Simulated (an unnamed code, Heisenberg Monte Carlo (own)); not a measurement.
# LiEu4B3N6: checking a spin model with pencil and paper

The couplings of LiEu4B3N6 come from one DFT run. What ordering temperature do they give in mean field, and can the program's values be reproduced by hand?

Program: the unnamed code. Level of theory: LDA with U = 3.6 eV on Eu f; plane-wave spin-polarised DFT, collinear, default PAW files, exchange couplings from one run's states. Results are calculated unless marked as measured.

In doubt: couplings from runs with rigid moments are approximate, which bears on exchange couplings and what follows from them.

**1. Starting point**

Symmetry: Im-3m, No. 229, cubic system. Conventional cell: a = 7.425 Å, b = 7.425 Å, c = 7.425 Å, α = 90.00°, β = 90.00°, γ = 90.00°. Li has 6 N at 2.35 Å nearest. Eu has 6 N at 2.67 Å and 6 B at 3.22 Å and 2 Li at 3.22 Å nearest. Nearest to B lie 2 N at 1.37 Å and 8 Eu at 3.22 Å. Nearest to N lie 1 B at 1.37 Å and 1 Li at 2.35 Å and 4 Eu at 2.67 Å. Farther neighbours and most contacts between anions are not listed.

As a file:

```cif
data_structure
_symmetry_space_group_name_H-M 'Im-3m'
_symmetry_Int_Tables_number 229
_cell_length_a 7.4250
_cell_length_b 7.4250
_cell_length_c 7.4250
_cell_angle_alpha 90.000
_cell_angle_beta 90.000
_cell_angle_gamma 90.000
_cell_volume 409.34
loop_
_atom_site_label
_atom_site_type_symbol
_atom_site_symmetry_multiplicity
_atom_site_Wyckoff_symbol
_atom_site_fract_x
_atom_site_fract_y
_atom_site_fract_z
_atom_site_occupancy
Li1 Li 2 a 0.00000 0.00000 0.00000 1
Eu1 Eu 8 c 0.25000 0.25000 0.25000 1
B1 B 6 b 0.50000 0.00000 0.00000 1
N1 N 12 e 0.31600 0.00000 0.00000 1
```

**2. The couplings**

File input.yaml:

```yaml
crystal:
  lattice:
    - [-3.7125, 3.7125, 3.7125]
    - [3.7125, -3.7125, 3.7125]
    - [3.7125, 3.7125, -3.7125]
  atoms:
    - { symbol: Li, position: [0.0, 0.0, 0.0] }
    - { symbol: Eu, position: [0.5, 0.5, 0.5], spin: 6.7 }
    - { symbol: Eu, position: [0.5, 0.0, 0.0], spin: 6.7 }
    - { symbol: Eu, position: [0.0, 0.0, 0.5], spin: 6.7 }
    - { symbol: Eu, position: [0.0, 0.5, 0.0], spin: 6.7 }
    - { symbol: B, position: [0.0, 0.5, 0.5] }
    - { symbol: B, position: [0.5, 0.0, 0.5] }
    - { symbol: B, position: [0.5, 0.5, 0.0] }
    - { symbol: "N", position: [0.0, 0.316, 0.316] }
    - { symbol: "N", position: [0.316, 0.0, 0.316] }
    - { symbol: "N", position: [0.0, 0.684, 0.684] }
    - { symbol: "N", position: [0.684, 0.0, 0.684] }
    - { symbol: "N", position: [0.316, 0.316, 0.0] }
    - { symbol: "N", position: [0.684, 0.684, 0.0] }
magnetization:
  spin_polarized: true
kpoints:
  mp_grid: { grid: [4, 4, 4] }
  band_path:
    path:
      - [0.0, 0.0, 0.0]
      - [0.5, -0.5, 0.5]
      - [0.0, 0.0, 0.5]
      - [0.0, 0.0, 0.0]
      - [0.25, 0.25, 0.25]
      - [0.5, -0.5, 0.5]
      - [0.25, 0.25, 0.25]
    npoints: 11
hamiltonian:
  xc: lda
  hubbard: { sites: [{ species: Eu, l: f, u_eff: 3.6 }] }
scf:
  occupations: { method: fermi_dirac, width: 0.1 }
  lower_state_search: "off"
output:
  write_bands: true
  eigenstates:
    nscf_kmesh: { grid: [4, 4, 4] }
    top_band: c165
    exchange_couplings: { magnetic: [{ species: Eu }] }
checkpoint:
  read: ground.run
```

Run with:

```bash
$ dft run input.yaml --threads 4 --pin off --max-ram 15360MiB --backend cpu --events-out ev --progress --plain --runs-dir out
```

Numbers of over 12 decimals in the logs are rounded to 6 here.

The program printed:

```text
[...]
k-point 0 ↑: bands = [... 51 lower, 9.5517, 9.5517, 9.5881, 9.5900, 9.5900, 9.5900, 9.5955, 9.6711, ... 24 higher]
  k-point 1 ↑: bands = [... 51 lower, 9.5683, 9.5690, 9.5776, 9.5807, 9.5857, 9.5963, 9.6031, 9.6466, ... 24 higher]
  k-point 2 ↑: bands = [... 51 lower, 9.5664, 9.5757, 9.5967, 9.5969, 9.5997, 9.5998, 9.6129, 9.6180, ... 24 higher]
  k-point 7 ↓: bands = [... 51 lower, 15.5920, 16.0293, 16.0997, 16.3517, 16.3517, 16.3517, 16.6832, 16.6832, ... 24 higher]
Occupation matrices written to <dir>
[key lines of the parts left out:]
SCF converged after 3 iterations
Magnetization: 27.9932 μB (68.9966 up, 41.0034 down)
Free energy (F): -37171.959821 eV
Fermi energy:    10.494896 eV
```

Run time: 2.4 min. Hardware: 4 threads of Arm Neoverse V1, shared host; peak memory 2 GiB.

This run about the ferromagnetic state, at constrained moments, gave the couplings below. The convention is E = −Σ J_ij e_i·e_j over ordered pairs of unit vectors, so every pair counts twice and J > 0 favours parallel moments. The Eu atoms that carry the moments see the same couplings, so one of them stands for all; s is +1 for neighbours whose moment is parallel in this state and −1 for opposed ones.

```tsv
distance (Å)	neighbours z	s	J (meV)
3.71	6	+1	1.45
5.25	6	+1	0.125
5.25	6	+1	0.0552
6.43	2	+1	0.00556
6.43	6	+1	0.0837
7.42	6	+1	0.0181
```

Shells beyond 7.42 Å are left out: from this cut on the running sum stays, over the next shells, within 2.5 % of the sum out to 10.5 Å, so closeness to the program's value is partly built in; the exercise shows the formula.

**3. Mean-field temperature**

In mean field each spin sees h = 2 J₀ m along its own direction, with J₀ = Σ z s J (the 2 comes from counting each pair twice). For classical unit spins m = coth x − 1/x with x = h/k_BT, which is x/3 for small x, so order sets in at k_BT = 2 J₀/3.

| distance (Å) | z × s × J | term (meV) | running J₀ (meV) | 2 J₀/3k_B (K) |
| --- | --- | --- | --- | --- |
| 3.71 | 6 × (+1) × (1.45) | 8.7 | 8.7 | 67.3 |
| 5.25 | 6 × (+1) × (0.125) | 0.75 | 9.45 | 73.1 |
| 5.25 | 6 × (+1) × (0.0552) | 0.331 | 9.78 | 75.7 |
| 6.43 | 2 × (+1) × (0.00556) | 0.0111 | 9.79 | 75.8 |
| 6.43 | 6 × (+1) × (0.0837) | 0.502 | 10.3 | 79.6 |
| 7.42 | 6 × (+1) × (0.0181) | 0.109 | 10.4 | 80.5 |

With k_B = 0.08617 meV/K: T = 2 × 10.40 / (3 × 0.08617) = 80.5 K. The program, summing all shells, gives 82.0 K.

**4. A check against total energies**

The energy of a collinear order is −Σ z s J a spin, with the signs s of that order. Summed by program over every pair out to 10.5 Å, against the free energies of self-consistent runs at a smearing of 0.1 eV (meV a magnetic atom, above «ferro ++++»; q in fractions of the reciprocal vectors of the smallest cell):

| typed order | from the couplings | self-consistent | largest moment (μB) |
| --- | --- | --- | --- |
| ferri +++− | 9.96 | 9.71 | 6.74 |
| antiferro ++−− | 13.3 | 13.0 | 6.74 |

**5. What came out**

```
J₀ from the table                     : 10.4 meV
mean-field temperature by hand        : 80.5 K
mean-field temperature of the program : 82.0 K
```

What this shows: The table gives J₀ = 10.4 meV and a mean-field temperature of 80.5 K, 1.9 % from the program's value. Summed by distance, the neighbours at 3.71 Å support the order most, with 8.7 meV. The couplings miss the energies of the other orders by up to 3 %; leaving out the last 1 Å of pairs moves the sums by under 0.01 meV. Fluctuations lower the estimate: 60.2 K by Tyablikov, 58.1 K by Monte Carlo (own code), smoothed heat-capacity peak and 63.3 K by its susceptibility peak, against 82.0 K in mean field.

**Limits.** In sibling runs with other settings (the kind of rotation and the Hubbard U; 7 of 7 at rigid moments) the mean-field temperature, where this order stays the lowest by its couplings, runs from 23.9 to 170 K. This exercise is set only for crystals whose listed pairs give the program's mean-field value within 4 %, so that agreement is no test of the method. Temperatures are for classical spins of fixed length. Couplings of f moments are uncertain: rigid ones can be several times the constrained ones, and both can miss. The cell is a database entry; whether it is the phase that this substance takes at low temperature was not checked, so the results belong to this structure alone. The program's own search for lower states was off in the run that this rests on. The 4f shell is half filled, so it carries no orbital moment to first order.

[Logs and program files are shortened in this print: banners, set-up blocks, solver, clock and traceback lines can be left out without a mark of their own.]

[Logs are printed without paths, hosts, clocks, repeated set-up lines and the standing remarks that a program may print on its own settings, such as how far it seeks lower states.]

[Hosts, paths, dates, database ids (printed as entryN), source tags and the programs' standing remarks are cut or masked in the printed files.]

[Where a cell is said to come from a database of computed structures, the database is the Materials Project.]
